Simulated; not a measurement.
**Collinear magnetic orders of EuSi3Rh**

Does EuSi3Rh prefer parallel or opposed moments?

Method: PBEsol with U = 6 eV on Eu f; plane-wave spin-polarised DFT, collinear, default PAW files, self-consistent single point.

### 1. The starting structure

It takes space group I4mm (No. 107, tetragonal). Conventional cell: a = 4.211 Å, b = 4.211 Å, c = 9.885 Å, α = 90.00°, β = 90.00°, γ = 90.00°. Eu has 12 Si at 3.10 to 3.33 Å and 5 Rh at 3.34 to 3.44 Å nearest. Nearest to Si lie 1 Rh at 2.38 Å and 4 Si at 2.58 Å and 4 Eu at 3.10 Å. Si has 2 Rh at 2.36 Å and 6 Si at 2.58 to 2.98 Å and 4 Eu at 3.17 to 3.33 Å nearest. Nearest to Rh lie 5 Si at 2.36 to 2.38 Å and 5 Eu at 3.34 to 3.44 Å. Farther neighbours are not listed.

### 2. Start 1: ferro +

A self-consistent run from these starting moments shows which magnetic state they lead to.

All moments start parallel, the simplest order.

input.yaml reads:

```yaml
crystal:
  lattice:
    - [-2.10541279, 2.10541279, 4.94247854]
    - [2.10541279, -2.10541279, 4.94247854]
    - [2.10541279, 2.10541279, -4.94247854]
  atoms:
    - { symbol: Eu, position: [0.00259522, 0.00259522, 0.0], spin: 7.0 }
    - { symbol: Si, position: [0.41406473, 0.41406473, 0.0] }
    - { symbol: Si, position: [0.26334815, 0.76334815, 0.5] }
    - { symbol: Si, position: [0.76334815, 0.26334815, 0.5] }
    - { symbol: Rh, position: [0.65464475, 0.65464475, 0.0] }
magnetization:
  spin_polarized: true
kpoints:
  mp_grid: { grid: [12, 12, 12] }
hamiltonian:
  xc: pbesol
  hubbard: { sites: [{ species: Eu, l: f, u_eff: 6.0 }] }
scf:
  occupations: { method: fermi_dirac, width: 0.05 }
  lower_state_search: "off"
checkpoint:
  write: ground.run
  compress: false
  write_wavefunctions: false
  write_every: 100000
```

Command:

```console
$ dft run input.yaml --threads 4 --pin off --max-ram 8192MiB --backend cpu --events-out ev --progress --plain --runs-dir out
```

Numbers of over 12 decimals in the logs are rounded to 6 here.

Log:

```text
Eu: projections on atomic orbitals take those of the free atom [Kr 4d10] 4f7 5s2 5p6 5d0 6s2, of charge +0.00 (hamiltonian.pseudopotentials.projection_atoms); the dataset's partial waves leave at most 1.0e-3 of an orbital's norm unspanned inside its sphere
Si: projections on atomic orbitals take those of the free atom [Ne] 3s2 3p2, of charge +0.00 (hamiltonian.pseudopotentials.projection_atoms); the dataset's partial waves leave at most 6.1e-8 of an orbital's norm unspanned inside its sphere
Rh: projections on atomic orbitals take those of the free atom [Ar 3d10] 4s2 4p6 4d8 5s1, of charge +0.00 (hamiltonian.pseudopotentials.projection_atoms); the dataset's partial waves leave at most 8.9e-6 of an orbital's norm unspanned inside its sphere
Engine: dft, x86_64-unknown-linux-gnu
Pseudopotentials: kind: paw
Pseudopotential: Eu, paw, valence charge 17, recommended cutoff 420 eV (normal), Eu.paw
Pseudopotential: Si, paw, valence charge 4, recommended cutoff 420 eV (normal), Si.paw
Pseudopotential: Rh, paw, valence charge 17, recommended cutoff 420 eV (normal), Rh.paw
Functional definition: PBEsol
  exchange = pbesol_x
  correlation = pbesol_c
Crystal: 5 atoms, lattice volume = 87.635 Å³
Basis set: ecut = 420 eV, 1669 PW (Γ)
Bands: 32, of which v1, the nominal top of the filled ones, is band 23 counted from 1 (22 counted from 0)
Symmetry: 8 space group operations
Space group: I4mm (ITA 107), of the structure as read, at distance tolerance 4.4e-5 Å
Magnetic group: BNS 107.227 (UNI 887), of the structure as read, at distance tolerance 4.4e-5 Å
k-points: 163 of 1728 (time reversal used)
Non-local potential: Eu, projectors of the file, l = 0: 3, l = 1: 2, l = 2: 2, l = 3: 3
Non-local potential: Si, projectors of the file, l = 0: 2, l = 1: 2, l = 2: 2
Non-local potential: Rh, projectors of the file, l = 0: 3, l = 1: 2, l = 2: 2, l = 3: 1
PAW form: soft (Blöchl's): semilocal exchange-correlation on the pseudo side does not see the compensation charge
PAW frozen core: Eu, regenerated for the run's functional, and the local potential with it (the file was generated under x = pbe(κ = 0.804, μ = 0.219515), c = pbe(β = 0.066725))
PAW frozen core: Si, regenerated for the run's functional, and the local potential with it (the file was generated under x = pbe(κ = 0.804, μ = 0.219515), c = pbe(β = 0.066725))
PAW frozen core: Rh, regenerated for the run's functional, and the local potential with it (the file was generated under x = pbe(κ = 0.804, μ = 0.219515), c = pbe(β = 0.066725))
PAW one-centre angular grid: Eu, 590 points (default); XC on 64 Gauss nodes
PAW one-centre angular grid: Si, 110 points (default); XC on 64 Gauss nodes
PAW one-centre angular grid: Rh, 590 points (default); XC on 64 Gauss nodes
Initial density: superposition of atomic densities (chi_scale 0.1, normalization cell)
Starting moments: Σ|m| = 7 μB on 1 of 5 sites
Initial wavefunctions: pseudopotential atomic-orbital guess
Functional: x = pbesol(κ = 0.804, μ = 0.123457), c = pbesol(β = 0.046)
SCF iter   1: F=—  HF=-16870.066300 eV  |F-HF|=—  |Δ(HF+E_count)|=         —  Δρ=2.18e-1 (↑2.18e-1 ↓1.69e-1)  dr2=8.25e0  dr2_m=2.89e1  M=7.231 μB ∫|m|=7.488 μB  β_m=1.00  ethr=3.10e-3  ⟨swp⟩=6.6  Hψ=45670  notcnv=0
preconditioner: auto → Kerker (q_TF=auto, 2.450 Å⁻¹)  [metal: Δε(μ)=0.003 eV  Ē_g=10.088 eV  σ=0.050 eV  W_gap=0.02  n_scr=22 (ndim 8)  ℏωp=23.8 eV  f_vac=0.000  D(μ)=1.95/eV (n_scr^D=10)]
spin=Collinear: Kerker preconditioning applied to the charge; magnetization (m = ρ↑ − ρ↓) channel mixes plain (no charge-response kernel on spin).
SCF iter   2: F=—  HF=-16862.640961 eV  |F-HF|=—  |Δ(HF+E_count)|=    7.43e0  Δρ=3.53e-2 (↑3.53e-2 ↓2.04e-2)  dr2=9.47e-1  dr2_m=4.37e-1  M=7.022 μB ∫|m|=7.278 μB  β_m=1.00  ethr=3.10e-3  ⟨swp⟩=3.4  Hψ=26553  notcnv=0  defer=752
SCF iter   3: F=—  HF=-16865.692341 eV  |F-HF|=—  |Δ(HF+E_count)|=    3.05e0  Δρ=1.32e-2 (↑1.32e-2 ↓9.10e-3)  dr2=4.12e-1  dr2_m=1.45e-2  M=6.974 μB ∫|m|=7.193 μB  β_m=1.00  ethr=2.06e-3  ⟨swp⟩=3.0  Hψ=16901  notcnv=0  defer=781
SCF iter   4: F=—  HF=-16868.169318 eV  |F-HF|=—  |Δ(HF+E_count)|=    2.48e0  Δρ=1.61e-2 (↑1.61e-2 ↓2.62e-3)  dr2=1.68e-1  dr2_m=6.07e-2  M=6.885 μB ∫|m|=7.090 μB  β_m=0.30  ethr=8.96e-4  ⟨swp⟩=4.3  Hψ=21303  notcnv=0  defer=770
SCF iter   5: F=—  HF=-16869.807089 eV  |F-HF|=—  |Δ(HF+E_count)|=    1.64e0  Δρ=4.96e-3 (↑4.96e-3 ↓3.53e-3)  dr2=6.86e-3  dr2_m=1.28e-2  M=6.930 μB ∫|m|=7.130 μB  β_m=1.00  ethr=3.65e-4  ⟨swp⟩=2.8  Hψ=19274  notcnv=0  defer=653
SCF iter   6: F=—  HF=-16870.525697 eV  |F-HF|=—  |Δ(HF+E_count)|=   7.19e-1  Δρ=1.54e-3 (↑1.32e-3 ↓1.54e-3)  dr2=2.44e-3  dr2_m=7.31e-4  M=6.935 μB ∫|m|=7.132 μB  β_m=1.00  ethr=1.49e-5  ⟨swp⟩=2.5  Hψ=21835  notcnv=0  defer=647
SCF iter   7: F=—  HF=-16870.853493 eV  |F-HF|=—  |Δ(HF+E_count)|=   3.28e-1  Δρ=1.40e-3 (↑1.40e-3 ↓7.65e-4)  dr2=6.60e-4  dr2_m=8.84e-4  M=6.930 μB ∫|m|=7.126 μB  β_m=0.30  ethr=5.30e-6  ⟨swp⟩=2.5  Hψ=21595  notcnv=0  defer=631
SCF iter   8: F=—  HF=-16870.983027 eV  |F-HF|=—  |Δ(HF+E_count)|=   1.30e-1  Δρ=1.04e-3 (↑1.04e-3 ↓8.93e-4)  dr2=1.35e-4  dr2_m=7.09e-4  M=6.932 μB ∫|m|=7.127 μB  β_m=0.30  ethr=1.44e-6  ⟨swp⟩=2.5  Hψ=18163  notcnv=0  defer=619
SCF iter   9: F=—  HF=-16871.044737 eV  |F-HF|=—  |Δ(HF+E_count)|=   6.17e-2  Δρ=1.65e-3 (↑1.65e-3 ↓8.35e-4)  dr2=6.95e-4  dr2_m=1.20e-3  M=6.929 μB ∫|m|=7.123 μB  β_m=0.30  ethr=2.94e-7  ⟨swp⟩=3.0  Hψ=21013  notcnv=0  defer=615
SCF iter  10: F=—  HF=-16871.075361 eV  |F-HF|=—  |Δ(HF+E_count)|=   3.06e-2  Δρ=7.56e-4 (↑6.87e-4 ↓7.56e-4)  dr2=5.43e-6  dr2_m=4.16e-4  M=6.933 μB ∫|m|=7.126 μB  β_m=0.30  ethr=2.94e-7  ⟨swp⟩=2.5  Hψ=16633  notcnv=0  defer=611
Mixer restart at iter 10: flushing history
spin-set hold released at iteration 10 (settled: charge residual and site-moment steps within their bounds): the magnetisation degrees of freedom join the quasi-Newton model from the next iteration; the mixer history was flushed
SCF iter  11: F=—  HF=-16871.090883 eV  |F-HF|=—  |Δ(HF+E_count)|=   1.55e-2  Δρ=6.90e-4 (↑4.32e-4 ↓6.90e-4)  dr2=1.00e-4  dr2_m=2.39e-4  M=6.934 μB ∫|m|=7.127 μB  β_m=0.65  ethr=1.18e-8  ⟨swp⟩=3.3  Hψ=23495  notcnv=0  defer=610
SCF iter  12: F=—  HF=-16871.107093 eV  |F-HF|=—  |Δ(HF+E_count)|=   1.62e-2  Δρ=1.41e-3 (↑1.41e-3 ↓1.82e-4)  dr2=1.19e-3  dr2_m=4.97e-4  M=6.929 μB ∫|m|=7.121 μB  β_m=0.48  ethr=1.18e-8  ⟨swp⟩=4.1  Hψ=29663  notcnv=0  defer=605
SCF iter  13: F=—  HF=-16871.106700 eV  |F-HF|=—  |Δ(HF+E_count)|=   3.93e-4  Δρ=3.18e-4 (↑3.18e-4 ↓1.95e-4)  dr2=9.09e-6  dr2_m=5.26e-5  M=6.934 μB ∫|m|=7.125 μB  β_m=0.74  ethr=1.18e-8  ⟨swp⟩=3.3  Hψ=25153  notcnv=0  defer=605
SCF iter  14: F=—  HF=-16871.106721 eV  |F-HF|=—  |Δ(HF+E_count)|=   2.15e-5  Δρ=1.46e-4 (↑1.46e-4 ↓5.16e-5)  dr2=9.51e-6  dr2_m=7.26e-6  M=6.934 μB ∫|m|=7.125 μB  β_m=0.87  ethr=1.18e-8  ⟨swp⟩=2.0  Hψ=15991  notcnv=0  defer=605
SCF iter  15: F=—  HF=-16871.106722 eV  |F-HF|=—  |Δ(HF+E_count)|=   5.98e-7  Δρ=3.94e-5 (↑3.94e-5 ↓3.23e-5)  dr2=5.69e-6  dr2_m=8.23e-8  M=6.934 μB ∫|m|=7.125 μB  β_m=0.66  ethr=1.18e-8  ⟨swp⟩=2.0  Hψ=16986  notcnv=0  defer=605
iter 16 met the thresholds in force, and the SCF goes on: an eigenvalue changes by 0.92 meV, over its tolerance of 0.50 meV (output.eigenvalues, Limitations)
SCF iter  16: F=-16871.106721 eV  HF=-16871.106721 eV  |F-HF|=2.55e-8  |Δ(HF+E_count)|=   8.65e-7  Δρ=4.36e-6 (↑2.30e-6 ↓4.36e-6)  dr2=3.25e-8  dr2_m=3.45e-9  M=6.934 μB ∫|m|=7.126 μB  β_m=0.74  ethr=2.17e-10  ⟨swp⟩=11.3  Hψ=52589  notcnv=0
SCF iter  17: F=-16871.106721 eV  HF=-16871.106721 eV  |F-HF|=1.00e-9  |Δ(HF+E_count)|=  4.18e-10  Δρ=1.15e-6 (↑1.15e-6 ↓6.34e-7)  dr2=9.80e-10  dr2_m=3.44e-10  M=6.934 μB ∫|m|=7.126 μB  ethr=7.07e-11  ⟨swp⟩=1.3  Hψ=25867  notcnv=0
SCF 1 converged in 17 iterations: F = -16871.106721 eV  dr2 = 9.80e-10
  greatest PAW one-centre occupation: 1.000 electrons in one spin orbital (limit 2), on the Eu atom at site 0 (counted from 0), in its partial waves of l = 0
SCF converged after 17 iterations
an eigenvalue changed by more than its tolerance at an iteration that met the thresholds in force, so the SCF went on 1 time: the last check found none over its tolerance
Magnetization: 6.9339 μB (26.4670 up, 19.5330 down)
Absolute magnetization: 7.1255 μB (∫|ρ↑−ρ↓|, with the PAW one-centre terms)
Spin contamination: 0.0903 ħ² per cell (⟨S²⟩ above its minimum at these occupations)
Per-site moments (μB) at R_I (Å): [(6.828454, 1.280170), (-0.013709, 0.980976), (-0.015939, 0.975052), (-0.015939, 0.975052), (-0.021754, 0.975052)]
Free energy (F): -16871.106721 eV
Harris-Foulkes:  -16871.106721 eV  (|F-HF|=1.00e-9)
Internal energy: -16871.093308 eV  (E = F + TS)
E sigma→0 (E₀):  -16871.100014 eV
Entropy (-TS):   -0.013413 eV (-2.683 meV/atom)
Fermi energy:    12.624867 eV
--- Per-component energies (eV) ---
  E_band       = -143.795069
  E_kinetic    = 1055.406118
  E_local      = -4601.288673  (includes V_loc(G=0)·N_el)
  E_nonlocal   = 908.279590
  E_hartree    = 1822.632112
  E_xc         = -565.815097
  E_vxc        = -627.725570  (∫ρ·V_xc dr)
  E_hubbard    = 0.317992  (on-site DFT+U / exact-exchange correction)
  E_vhub       = -20.147175  (the Hubbard potential's part of the band-sum identity)
  E_paw        = -11307.950347  (= ΣΔE_a)
  E_vpaw       = -503.583359  (= ΣTr[D̂ρ^β])
  E_aug_tail   = 0.000879  (compensation charges beyond the density's cutoff)
  E_ewald      = -4183.633595
  E_core_change = 0.957713  (= ΣΔE_core)
  E_smearing   = -0.013413  (= −TS)
  E_closure    = -0.000000  (closes the sum)
  Σ components = -16871.106721   (vs F -16871.106721, Δ=0.00e0)
Occupation matrices written to <dir>
```

Elapsed: 50 s, on 4 threads of Intel Xeon Platinum 8175M at 2.50GHz (Skylake/Cascade Lake), shared host; peak memory 1.1 GiB; 3.2 min of CPU time.

In the SCF lines HF is the Harris–Foulkes energy and dr2 the Hartree energy of the density residual, in eV; the loop may stop once dr2 is under the threshold and the program's other checks hold. Hψ counts applications of the Hamiltonian.

Site moment by atom:

```
atom  site moment (μB)
 Eu1              6.83
 Si2             -0.01
 Si3             -0.02
 Si4             -0.02
 Rh5             -0.02
```

The run ends ferromagnetic, with moments up to 6.83 μB.

### 3. Start 2: antiferro q=(0,0,1/2) +−

Wavevectors q are in fractions of the reciprocal vectors of the first cell as typed.

Opposed moments come next; the k mesh has the same density, so that energies compare.

The cell is doubled to 10 atoms to hold this order.

input.yaml, the sections that differ from step 2:

```yaml
crystal:
  lattice:
    - [-2.10541279, 2.10541279, 4.94247854]
    - [2.10541279, -2.10541279, 4.94247854]
    - [4.21082558, 4.21082558, -9.88495708]
  atoms:
    - { symbol: Eu, position: [0.00259522, 0.00259522, 0.0], spin: 7.0 }
    - { symbol: Eu, position: [0.00259522, 0.00259522, 0.5], spin: -7.0 }
    - { symbol: Si, position: [0.41406473, 0.41406473, 0.0] }
    - { symbol: Si, position: [0.41406473, 0.41406473, 0.5] }
    - { symbol: Si, position: [0.26334815, 0.76334815, 0.25] }
    - { symbol: Si, position: [0.26334815, 0.76334815, 0.75] }
    - { symbol: Si, position: [0.76334815, 0.26334815, 0.25] }
    - { symbol: Si, position: [0.76334815, 0.26334815, 0.75] }
    - { symbol: Rh, position: [0.65464475, 0.65464475, 0.0] }
    - { symbol: Rh, position: [0.65464475, 0.65464475, 0.5] }
kpoints:
  mp_grid: { grid: [12, 12, 6] }
# magnetization, hamiltonian, scf, checkpoint: as in step 2
```

Log:

```text
[...]
Crystal: 10 atoms, lattice volume = 175.271 Å³
Basis set: ecut = 420 eV, 3407 PW (Γ)
Bands: 64, of which v1, the nominal top of the filled ones, is band 46 counted from 1 (45 counted from 0)
Symmetry: 4 space group operations
[...]
k-points: 154 of 864 (time reversal used)
[...]
Starting moments: Σ|m| = 14 μB on 2 of 10 sites
Starting magnetic order: antiferromagnet; a translation exchanges its spin sublattices: spin-degenerate at every k-point
[...]
SCF iter   1: F=—  HF=-33740.268942 eV  |F-HF|=—  |Δ(HF+E_count)|=         —  Δρ=1.95e-1 (↑1.95e-1 ↓1.95e-1)  dr2=1.66e1  dr2_m=5.78e1  M=0.000 μB ∫|m|=14.951 μB  β_m=1.00  ethr=3.10e-3  ⟨swp⟩=6.5  Hψ=42483  notcnv=0  defer=204
[...]
SCF iter  18: F=-33742.215285 eV  HF=-33742.215285 eV  |F-HF|=8.80e-10  |Δ(HF+E_count)|=   1.42e-7  Δρ=1.17e-6 (↑1.17e-6 ↓1.17e-6)  dr2=4.05e-9  dr2_m=1.58e-9  M=0.000 μB ∫|m|=14.263 μB  ethr=1.09e-10  ⟨swp⟩=2.0  Hψ=26459  notcnv=0
SCF 1 converged in 18 iterations: F = -33742.215285 eV  dr2 = 4.05e-9
[...]
SCF converged after 18 iterations
Magnetization: 0.0000 μB (46.0000 up, 46.0000 down)
Absolute magnetization: 14.2630 μB (∫|ρ↑−ρ↓|, with the PAW one-centre terms)
[...]
Per-site moments (μB) at R_I (Å): [(6.837589, 1.280170), (-6.837589, 1.280170), (0.00243621, 0.980976), (-0.00243621, 0.980976), (-1.887435906305122e-18, 0.975052), (-9.584465946548791e-17, 0.975052), (-6.381445598092382e-17, 0.975052), (-1.2069479419879729e-16, 0.975052), (-0.010898, 0.975052), (0.010898, 0.975052)]
Free energy (F): -33742.215285 eV
[...]
Internal energy: -33742.187761 eV  (E = F + TS)
E sigma→0 (E₀):  -33742.201523 eV
Entropy (-TS):   -0.027525 eV (-2.752 meV/atom)
Fermi energy:    12.627693 eV
[...]
Occupation matrices written to <dir>
```

Run time: 68 s. Hardware: 4 threads; peak memory 2.6 GiB.

Site moment by atom:

```
atom  site moment (μB)
 Eu1              6.84
 Eu2             -6.84
 Si3              0.00
 Si4              0.00
 Si5              0.00
 Si6              0.00
 Si7              0.00
 Si8              0.00
 Rh9             -0.01
Rh10              0.01
```

The run ends antiferromagnetic, with moments up to 6.84 μB, 0.184 meV an atom below the first run in free energy.

[end of part 1 of 2]

[Logs and program files are shortened in this print: banners, set-up blocks, solver, clock and traceback lines can be left out without a mark of their own.]

[Logs are printed without paths, hosts, clocks, repeated set-up lines and the standing remarks that a program may print on its own settings, such as how far it seeks lower states.]

[Hosts, paths, dates, database ids (printed as entryN), source tags and the programs' standing remarks are cut or masked in the printed files.]

[Where a cell is said to come from a database of computed structures, the database is the Materials Project.]
